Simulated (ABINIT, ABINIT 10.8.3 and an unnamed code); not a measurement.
# Do two plane-wave codes agree on SnS2 (Berndtite-2T)?

Aim: repeat a many-body step on SnS2 (Berndtite-2T) in a second program.

Calculated with ABINIT 10.8.3 and the unnamed code; PBE and many-body steps on it, plane waves.

The database entry behind the starting cell differs from later determinations by our own check (c about 0.5 % short), so it need not match the best structure at ambient conditions.

## 1. Starting point

Symmetry: P-3m1, No. 164, trigonal system. The conventional cell has a = 3.639 Å, b = 3.639 Å, c = 5.868 Å, α = 90.00°, β = 90.00°, γ = 120.00°. Nearest to Sn lie 6 S at 2.56 Å. S has 3 Sn at 2.56 Å nearest. Farther neighbours and most contacts between anions are not listed.

The cell and positions come from the Crystallography Open Database and are kept as given unless a step says otherwise.

## 2. Empty states on the mesh, 3×3×4 mesh, 457 bands

This step: ABINIT 10.8.3; DFT, PBE, plane waves, norm-conserving pseudopotentials.

The sums over transitions need many empty states on a uniform mesh; this step solves for them.

The input, run.abi:

```
acell 3*1.0 Angstrom
rprim 
  3.639000000016 -0.000000000004 0.000000000000
  -1.819500000005 3.151466444388 0.000000000000
  0.000000000000 0.000000000000 5.868000000000
ntypat 2
znucl 50 16
natom 3
typat 1 2 2
xred 
  0.000000000000 0.000000000000 0.000000000000
  0.333333333333 0.666666666667 0.250000000000
  0.666666666667 0.333333333333 0.750000000000
pp_dirpath "pseudos"
pseudos "Sn.upf, S.upf"
ecut 38
ngkpt 3 3 4
nshiftk 1
shiftk 0 0 0
kptopt 1
chksymbreak 0
irdden 1
istwfk *1
nband 457
prtvol 0
optdriver 6
gwr_task "HDIAGO"
paral_kgb 0
occopt 1
indata_prefix "in"
outdata_prefix "out"
tmpdata_prefix "tmp"
```

The run is started by

```bash
$ OMP_NUM_THREADS=1 mpirun -n 8 abinit run.abi > log
```

Numbers of over 12 decimals in the logs are rounded to 6 here.

The program printed:

```text
.Version 10.8.3 of ABINIT. v10.8.2 released Aug 2026.

 Symmetries : space group P-3 m 1 (#164); Bravais hP (primitive hexag.)
[... echo of the input left out ...]
== DATASET  1 ==================================================================
-   mpi_nproc: 8, omp_nthreads: 1 (-1 if OMP is not activated)

--- !DatasetInfo
iteration_state: {dtset: 1, }
dimensions: {natom: 3, nkpt: 10, mband: 457, nsppol: 1, nspinor: 1, nspden: 1, mpw: 5155, }
cutoff_energies: {ecut:  38.0, pawecutdg:  -1.0, }
[...]
Indirect band gap semiconductor
 Fundamental gap:     1.733 (eV)
   VBM:     4.862 (eV) at k: [ 0.0000E+00,  0.0000E+00,  0.0000E+00]
   CBM:     6.594 (eV) at k: [-3.3333E-01,  0.0000E+00,  2.5000E-01]
 Direct gap:         1.967 (eV) at k: [ 0.0000E+00,  0.0000E+00,  0.0000E+00]

== END DATASET(S) ==============================================================
================================================================================

 -outvars: echo values of variables after computation  --------
           etotal      0.0000000000E+00
            nband         457
             nkpt          10
          spgroup         164
 [... the other variables as echoed above ...]

 Calculation completed.
```

On 8 MPI ranks of Arm Neoverse V1, shared host.

Numbers from this step:

* gap: 1.733 eV
* k of the valence top: 0, 0, 0
* k of the conduction bottom: -0.3333, 0, 0.25
* least direct gap: 1.967 eV
* k points computed: 10
* lowest point of the top converged band, above the valence top: 188.3102 eV

On this mesh the gap is 1.733 eV.

The density comes from a self-consistent run that is not shown.

## 3. Screening, 3×3×4 mesh, 193 bands, screening to 176.9 eV

The RPA dielectric matrix is built and inverted for each q.

This step: RPA screening on PBE, plane waves, norm-conserving pseudopotentials.

run.abi, as its differences from that of step 2:

```diff
@@ -21,10 +21,11 @@
 chksymbreak 0
-irdden 1
 istwfk *1
-nband 457
-prtvol 0
-optdriver 6
-gwr_task "HDIAGO"
-paral_kgb 0
 occopt 1
+irdwfk 1
+optdriver 3
+nband 193
+ecuteps 6.5
+inclvkb 2
+awtr 1
+symchi 1
 indata_prefix "in"
```

The program printed:

```text
.Version 10.8.3 of ABINIT. v10.8.2 released Aug 2026.

 Symmetries : space group P-3 m 1 (#164); Bravais hP (primitive hexag.)
[... echo of the input left out ...]
== DATASET  1 ==================================================================
-   mpi_nproc: 8, omp_nthreads: 1 (-1 if OMP is not activated)

--- !DatasetInfo
iteration_state: {dtset: 1, }
dimensions: {natom: 3, nkpt: 10, mband: 193, nsppol: 1, nspinor: 1, nspden: 1, mpw: 5155, }
cutoff_energies: {ecut:  38.0, pawecutdg:  -1.0, }
electrons: {nelect:   3.40000000E+01, charge:   0.00000000E+00, occopt:   1.00000000E+00, tsmear:   1.00000000E-02, }

 SCREENING: Calculation of the susceptibility and dielectric matrices

 Based on a program developped by R.W. Godby, V. Olevano, G. Onida, and L. Reining.
 Incorporated in ABINIT by V. Olevano, G.-M. Rignanese, and M. Torrent.
.Using double precision arithmetic ; gwpc =  8

[... cell and pseudopotentials left out ...]
--------------------------------------------------------------------------------

 ==== K-mesh for the wavefunctions ====
 Number of points in the irreducible wedge :    10
[... list of points left out ...]
 Together with 12 symmetry operations and time-reversal symmetry
 yields    36 points in the full Brillouin Zone.

 ==== Q-mesh for the screening function ====
 Number of points in the irreducible wedge :    10
[... list of points left out ...]
 Together with 12 symmetry operations and time-reversal symmetry
 yields    36 points in the full Brillouin Zone.

 setmesh: FFT mesh size selected  =    24x   24x   45
          total number of points  =        25920

 vcoul_init : cutoff-mode = AUXILIARY_FUNCTION
 q-points for optical limit:   1
     1)      0.000010    0.000020    0.000030

- screening: taking advantage of time-reversal symmetry
- Maximum band index for partially occupied states nbvw = 17
- Remaining bands to be divided among processors   nbcw = 176
- Number of bands treated by each node ~22

 Number of electrons calculated from density =   34.0000; Expected =   34.0000
 average of density, n =  0.074868
 r_s =    1.4719
 omega_plasma =   26.3939 [eV]

 calculating chi0 at frequencies [eV] :
  1    0.000000E+00    0.000000E+00
  2    0.000000E+00    2.639395E+01

--------------------------------------------------------------------------------
  q-point number  1        q = ( 0.000000, 0.000000, 0.000000) [r.l.u.]
--------------------------------------------------------------------------------
[... chi0 elements left out ...]
 For q-point:  0.000010 0.000020 0.000030
  dielectric constant =  10.8508
  dielectric constant without local fields =  12.6274

  Average fulfillment of the sum rule on Im[epsilon] for q-point    1 :     74.98  [%]
[... wings left out ...]
  q-point number  2        q = ( 0.333333, 0.000000, 0.000000) [r.l.u.]
--------------------------------------------------------------------------------
[... chi0 elements left out ...]
  Average fulfillment of the sum rule on Im[epsilon] for q-point    2 :     78.67  [%]

 [... 8 further q-points ...]
```

Numbers from this step:

```
ε∞ with local fields, on this mesh, along the program's q direction : 10.85
the same without local fields                                       : 12.63
plasma frequency                                                    : 26.39 eV
plane waves in the screening matrix                                 : 373
```

Local fields lower ε∞ by 14 %. On a Γ-centred mesh this coarse the value itself is usually too large, while a short band sum pulls it down.

## 4. ABINIT, norm-conserving, Godby-Needs plasmon pole

The self-energy is evaluated for the states that the input lists, and the levels follow from it, in one-shot runs by the linearised quasiparticle equation.

This step: G0W0 on PBE, plane waves, norm-conserving pseudopotentials.

run.abi, as its differences from that of step 3:

```diff
@@ -24,8 +24,17 @@
 irdwfk 1
-optdriver 3
+optdriver 4
 nband 193
+gwcalctyp 0
+ecutsigx 38
+symsigma 1
+nkptgw 2
+kptgw 
+  0.0000000000 0.0000000000 0.0000000000
+  -0.3333333333 0.0000000000 0.2500000000
+bdgw 
+  15 19
+  16 19
 ecuteps 6.5
-inclvkb 2
-awtr 1
-symchi 1
+irdscr 1
+ppmodel 1
 indata_prefix "in"
```

The program printed:

```text
.Version 10.8.3 of ABINIT. v10.8.2 released Aug 2026.

 Symmetries : space group P-3 m 1 (#164); Bravais hP (primitive hexag.)
[... echo of the input left out ...]
== DATASET  1 ==================================================================
-   mpi_nproc: 8, omp_nthreads: 1 (-1 if OMP is not activated)

--- !DatasetInfo
iteration_state: {dtset: 1, }
dimensions: {natom: 3, nkpt: 10, mband: 193, nsppol: 1, nspinor: 1, nspden: 1, mpw: 5155, }
cutoff_energies: {ecut:  38.0, pawecutdg:  -1.0, }
electrons: {nelect:   3.40000000E+01, charge:   0.00000000E+00, occopt:   1.00000000E+00, tsmear:   1.00000000E-02, }

 SIGMA: Calculation of the GW corrections

 Based on a program developped by R.W. Godby, V. Olevano, G. Onida, and L. Reining.
 Incorporated in ABINIT by V. Olevano, G.-M. Rignanese, and M. Torrent.
.Using double precision arithmetic ; gwpc =  8

[... cell and pseudopotentials left out ...]
--------------------------------------------------------------------------------

 ==== K-mesh for the wavefunctions ====
 Number of points in the irreducible wedge :    10
[... list of points left out ...]
 Together with 12 symmetry operations and time-reversal symmetry
 yields    36 points in the full Brillouin Zone.

 ==== Q-mesh for screening function ====
 Number of points in the irreducible wedge :    10
[... list of points left out ...]
 Together with 12 symmetry operations and time-reversal symmetry
 yields    36 points in the full Brillouin Zone.

 vcoul_init : cutoff-mode = AUXILIARY_FUNCTION
 q-points for optical limit:   1
     1)      0.000010    0.000020    0.000030
 setmesh: FFT mesh size selected  =    36x   36x   64
          total number of points  =        82944

 Number of electrons calculated from density =   34.0000; Expected =   34.0000
 average of density, n =  0.074868
 r_s =    1.4719
 omega_plasma =   26.3939 [eV]

 === KS Band Gaps ===
  >>>> For spin  1
   Minimum direct gap =   1.9668 [eV], located at k-point      :   0.0000  0.0000  0.0000
   Fundamental gap    =   1.7326 [eV], Top of valence bands at :   0.0000  0.0000  0.0000
                                       Bottom of conduction at :  -0.3333  0.0000  0.2500
 SIGMA fundamental parameters:
 PLASMON POLE MODEL  1
 number of plane-waves for SigmaX                 5155
 number of plane-waves for SigmaC and W            373
 number of plane-waves for wavefunctions          5155
 number of bands                                   193
 number of independent spin polarizations            1
 number of spinorial components                      1
 number of k-points in IBZ                          10
 number of q-points in IBZ                          10
 number of symmetry operations                      12
 number of k-points in BZ                           36
 number of q-points in BZ                           36
 number of frequencies for dSigma/dE                 9
 frequency step for dSigma/dE [eV]                0.25
 number of omega for Sigma on real axis              0
 max omega for Sigma on real axis  [eV]           0.00
 zcut for avoiding poles [eV]                     0.10

 EPSILON^-1 parameters (SCR file):
 dimension of the eps^-1 matrix on file            373
 dimension of the eps^-1 matrix used               373
 number of plane-waves for wavefunctions          5155
 number of bands                                   193
 number of q-points in IBZ                          10
 number of frequencies                               2
 number of real frequencies                          1
 number of imag frequencies                          1

 matrix elements of self-energy operator (all in [eV])

 Perturbative Calculation

--- !SelfEnergy_ee
iteration_state: {dtset: 1, }
kpoint     : [   0.000,    0.000,    0.000, ]
spin       : 1
KS_gap     :    1.967
QP_gap     :    2.990
Delta_QP_KS:    1.023
data: !SigmaeeData |
     Band     E0 <VxcDFT>   SigX SigC(E0)      Z dSigC/dE  Sig(E)    E-E0       E
       15   4.476 -13.684 -16.146   1.769   0.775  -0.290 -14.222  -0.538   3.938
       16   4.476 -13.684 -16.146   1.769   0.775  -0.290 -14.222  -0.538   3.938
       17   4.862 -13.525 -15.648   1.427   0.780  -0.282 -14.068  -0.543   4.319
       18   6.828 -13.105  -9.127  -3.382   0.804  -0.243 -12.625   0.480   7.308
       19   8.516 -10.945  -6.271  -4.123   0.814  -0.228 -10.497   0.448   8.964

--- !SelfEnergy_ee
iteration_state: {dtset: 1, }
kpoint     : [  -0.333,    0.000,    0.250, ]
spin       : 1
KS_gap     :    2.150
QP_gap     :    3.179
Delta_QP_KS:    1.029
data: !SigmaeeData |
     Band     E0 <VxcDFT>   SigX SigC(E0)      Z dSigC/dE  Sig(E)    E-E0       E
       16   4.028 -13.011 -15.554   1.775   0.779  -0.283 -13.609  -0.599   3.429
       17   4.444 -13.515 -15.948   1.719   0.776  -0.288 -14.069  -0.555   3.889
       18   6.594 -12.705  -8.907  -3.207   0.803  -0.245 -12.230   0.475   7.069
       19   9.768 -11.195  -6.414  -4.215   0.807  -0.239 -10.738   0.457  10.225

== END DATASET(S) ==============================================================
================================================================================

 -outvars: echo values of variables after computation  --------
           etotal      0.0000000000E+00
            nband         193
             nkpt          10
          spgroup         164
 [... the other variables as echoed above ...]

 Calculation completed.
```

Hardware: 8 MPI ranks.

Numbers from this step:

* G0W0 gap on the points computed: 2.75 eV
* starting gap on the mesh: 1.733 eV
* k of the valence top: 0, 0, 0
* k of the conduction bottom: -0.3333, 0, 0.25
* Z at the valence top: 0.78
* Z at the conduction bottom: 0.803
* least direct G0W0 gap on the computed points: 2.989 eV

The gap on the mesh goes from 1.73 eV to 2.75 eV, a correction of +1.02 eV.

## 5. The unnamed code, norm-conserving, Godby-Needs plasmon pole

This step: unnamed code; G0W0 on PBE, plane waves, norm-conserving pseudopotentials.

Now the one-shot GW correction: screening in the RPA, then the self-energy of the levels asked for.

The input, input.yaml:

```yaml
crystal:
  lattice:
    - [3.639, 0.0, 0.0]
    - [-1.8195, 3.1514664444, 0.0]
    - [0.0, 0.0, 5.868]
  atoms:
    - { symbol: Sn, position: [0.0, 0.0, 0.0] }
    - { symbol: S, position: [0.3333333333, 0.6666666667, 0.25] }
    - { symbol: S, position: [0.6666666667, 0.3333333333, 0.75] }
kpoints:
  mp_grid: { grid: [3, 3, 4] }
hamiltonian:
  xc: pbe
  pseudopotentials: { kind: nc, accuracy: stringent }
scf:
  occupations: { method: fixed }
gw:
  n_empty_bands: 176
  ecut_chi: 176.87
  qp_bands: [v2, c2]
  qp_kpoints: [[0.0, 0.0, 0.0], [-0.3333333333333, 0.0, 0.25]]
  screening: { model: godby_needs }
  pair_densities: pseudo
  plasmon_pole_fit_frequency: 26.3939
basis:
  ecutwfc: 1034.03
```

The run is started by

```bash
$ dft run input.yaml --threads 8 --pin off --max-ram 14745MiB --backend cpu --events-out ev --progress --plain --runs-dir out
```

The program printed:

```text
Warning: basis.ecutwfc = 1034.03 eV is below the records' recommended 1387.780699 eV, and the density's cutoff is lower with it unless basis.ecutrho_ratio is high enough to keep the records' density cutoff: compare with a run at a higher cutoff
Engine: dft, aarch64-unknown-linux-gnu
Pseudopotentials: kind: nc
Pseudopotential: Sn, nc, valence charge 22, recommended cutoff 1387.780699 eV (normal), Sn.nc.paw (PseudoDojo's, or run here from an input of PseudoDojo's; its table is named by hamiltonian.pseudopotentials.accuracy)
Pseudopotential: S, nc, valence charge 6, recommended cutoff 770 eV (normal), S.nc.paw (PseudoDojo's, or run here from an input of PseudoDojo's; its table is named by hamiltonian.pseudopotentials.accuracy)
Functional definition: PBE
  parameter kappa = 0.804
  parameter beta = 0.066725
  exchange = pbe_x(kappa = kappa, mu = beta*pi^2/3)
  correlation = pbe_c(beta = beta)
Crystal: 3 atoms, lattice volume = 67.295 Å³
Basis set: ecut = 1034.03 eV, 5155 PW (Γ)
Bands: 21, of which v1, the nominal top of the filled ones, is band 17 counted from 1 (16 counted from 0)
Symmetry: 12 space group operations
Space group: P-3m1 (ITA 164), of the structure as read, at distance tolerance 4.1e-5 Å
k-points: 10 of 36
Non-local potential: Sn, projectors of the file, l = 0: 2, l = 1: 2, l = 2: 2
Non-local potential: S, projectors of the file, l = 0: 2, l = 1: 2, l = 2: 2
Initial density: superposition of atomic densities (chi_scale 0.1, normalization cell, long waves kept (reshape's long-wave potential 0.09 eV rms))
Initial wavefunctions: pseudopotential atomic-orbital guess
Functional: x = pbe(κ = 0.804, μ = 0.219515), c = pbe(β = 0.066725)
SCF iter   1: F=—  HF=-6628.871100 eV  |F-HF|=—  |Δ(HF+E_count)|=         —  Δρ=3.84e-2  dr2=1.08e0  ethr=3.10e-3  ⟨swp⟩=5.1  Hψ=912  notcnv=0  defer=15
preconditioner: auto → Resta (q_TF=auto, 2.435 Å⁻¹)  ε∞=3.0  [insulator: Δε(μ)=1.724 eV  Ē_g=16.357 eV  n_scr=22 (ndim 8)  ℏωp=23.1 eV  f_vac=0.020  ε∞_Penn≈3.0]
SCF iter   2: F=—  HF=-6628.629639 eV  |F-HF|=—  |Δ(HF+E_count)|=   2.41e-1  Δρ=1.92e-2  dr2=2.29e-1  ethr=3.10e-3  ⟨swp⟩=2.5  Hψ=322  notcnv=0  defer=17
SCF iter   3: F=—  HF=-6628.606907 eV  |F-HF|=—  |Δ(HF+E_count)|=   2.27e-2  Δρ=4.00e-3  dr2=8.04e-3  ethr=6.75e-4  ⟨swp⟩=3.1  Hψ=325  notcnv=0  defer=17
SCF iter   4: F=—  HF=-6628.611026 eV  |F-HF|=—  |Δ(HF+E_count)|=   4.12e-3  Δρ=1.05e-3  dr2=1.10e-3  ethr=2.36e-5  ⟨swp⟩=3.0  Hψ=330  notcnv=0  defer=17
SCF iter   5: F=—  HF=-6628.611134 eV  |F-HF|=—  |Δ(HF+E_count)|=   1.08e-4  Δρ=2.91e-4  dr2=5.66e-5  ethr=3.23e-6  ⟨swp⟩=2.4  Hψ=342  notcnv=0  defer=17
SCF iter   6: F=—  HF=-6628.611236 eV  |F-HF|=—  |Δ(HF+E_count)|=   1.02e-4  Δρ=9.95e-5  dr2=9.74e-6  ethr=1.66e-7  ⟨swp⟩=2.9  Hψ=466  notcnv=0  defer=17
SCF iter   7: F=—  HF=-6628.611240 eV  |F-HF|=—  |Δ(HF+E_count)|=   4.12e-6  Δρ=2.27e-5  dr2=5.99e-7  ethr=2.86e-8  ⟨swp⟩=2.4  Hψ=294  notcnv=0  defer=18
SCF iter   8: F=-6628.611240 eV  HF=-6628.611240 eV  |F-HF|=4.34e-8  |Δ(HF+E_count)|=   1.83e-7  Δρ=3.96e-6  dr2=1.41e-8  ethr=2.94e-10  ⟨swp⟩=9.0  Hψ=1098  notcnv=0
SCF 1 converged in 8 iterations: F = -6628.611240 eV  dr2 = 1.41e-8
NSCF: frozen V_eff on 10 k-points
G₀W₀ screening: q 1/10
[... further progress lines ...]
NSCF: frozen V_eff on 1 k-points
NSCF: frozen V_eff on 1 k-points
SCF converged after 8 iterations
Free energy (F): -6628.611240 eV
Harris-Foulkes:  -6628.611240 eV  (|F-HF|=4.34e-8)
Internal energy: -6628.611240 eV  (E = F + TS)
E sigma→0 (E₀):  -6628.611240 eV
Fermi energy:    7.635772 eV
--- Per-component energies (eV) ---
  E_band       = -797.877598
  E_kinetic    = 2313.218703
  E_local      = -7645.259233  (includes V_loc(G=0)·N_el)
  E_nonlocal   = -83.815622
  E_hartree    = 2731.873124
  E_xc         = -907.700841
  E_vxc        = -845.770516  (∫ρ·V_xc dr)
  E_ewald      = -3036.927371
  E_smearing   = -0.000000  (= −TS)
  E_closure    = 0.000000  (closes the sum)
  Σ components = -6628.611240   (vs F -6628.611240, Δ=0.00e0)
--- Band table (eV; the first three rows and the last of 10) ---
  k-point 0: bands = [... 13 lower, 6.9774, 7.2533, 7.2533, 7.6358, 9.5825, 11.2612, 13.0335, 13.0335]
  k-point 1: bands = [... 13 lower, 6.9258, 6.9258, 7.3307, 7.3307, 10.2755, 11.3047, 12.8969, 12.8969]
  k-point 2: bands = [... 13 lower, 6.8891, 6.8891, 7.3937, 7.3937, 10.7405, 11.3404, 12.7690, 12.7690]
  k-point 9: bands = [... 13 lower, 3.5021, 3.9920, 7.2742, 7.2742, 10.6990, 12.9747, 12.9747, 14.6939]
--- G₀W₀: ω_p = 26.3939 eV, 36 q-points, 176 empty bands' worth ---
  eigenvalues of the whole cell's RPA ε∞ on this k-mesh (on a slab, of 1 + 4πα/V) = 6.6030, 12.5766, 12.5766; static W/v taken at q = 0 is 0.042532
  GN-PPA: 1550744/4682349 pairs with Re ω̃² < 0 across q-mesh
  bands read: the sum over 193 bands ends inside a degenerate multiplet in 2 slots, whose members it reads at an even weight; the widest, k=0: bands 193 to 194 (counted from 1) at 1/2 each
    ik  band        ε_KS         Σx   Σc(E_QP)       V_xc       Z   E_QP_lin       E_QP  E_QP is
     0    16      7.2533   -16.6469     2.2861   -13.6676  0.7666     6.5569     6.5601  root
     0    17      7.6358   -16.1528     1.9496   -13.5139  0.7698     6.9442     6.9465  root
     0    18      9.5825    -9.1402    -3.7556   -13.1128  0.7958     9.7996     9.7993  root
     0    19     11.2612    -6.2963    -4.4745   -10.9669  0.8062    11.4580    11.4573  root
     4    16      6.7950   -16.0597     2.3169   -12.9966  0.7708     6.0455     6.0488  root
     4    17      7.2229   -16.4475     2.2374   -13.4978  0.7672     6.5073     6.5105  root
     4    18      9.3470    -8.9052    -3.5612   -12.6946  0.7935     9.5754     9.5752  root
     4    19     12.5184    -6.4308    -4.5747   -11.2088  0.7998    12.7225    12.7217  root
```

Run time: 16 s. Hardware: 8 threads; peak memory 1.4 GiB; 1.8 min of CPU time.

Reading the cycles: dr2 is the Hartree energy of the density residual (eV), the measure of convergence; HF is the Harris–Foulkes estimate of the energy, which meets the free energy F at convergence.

Numbers from this step:

```yaml
g0w0_gap_on_the_points_computed: 2.629 eV
starting_gap_on_the_mesh: 1.711 eV
z_at_the_valence_top: 0.7698
z_at_the_conduction_bottom: 0.7935
k_of_the_valence_top: 0, 0, 0
k_of_the_conduction_bottom: 0, 0.3333, 0.25
gap_by_the_linearised_equation: 2.631 eV
```

Against G0W0 in ABINIT (3×3×4 mesh, 193 bands, screening to 176.9 eV, Godby-Needs plasmon pole), the gap moves by −0.121 eV.

(Part 1 of 2 ends here.)

[Paths, hosts, dates, memory and timing lines, banners, echoed tables and standing remarks are left out of the program output.]

[Logs are printed without paths, hosts, clocks, repeated set-up lines and the standing remarks that a program may print on its own settings, such as how far it seeks lower states.]

[Runs of the session that timed out or met a known fault of the program may be left out.]

[Hosts, paths, dates, database ids (printed as entryN), source tags and the programs' standing remarks are cut or masked in the printed files.]

[G0W0 gaps are taken among the corrected bands and points alone; a level outside them can change the order at an edge.]

[Where the unnamed code stands beside ABINIT at settings called matched, ABINIT's density can come from a denser mesh and the files from another edition; pairs whose starting gaps differed by over 0.03 eV were left out, so agreement reads better than it is.]
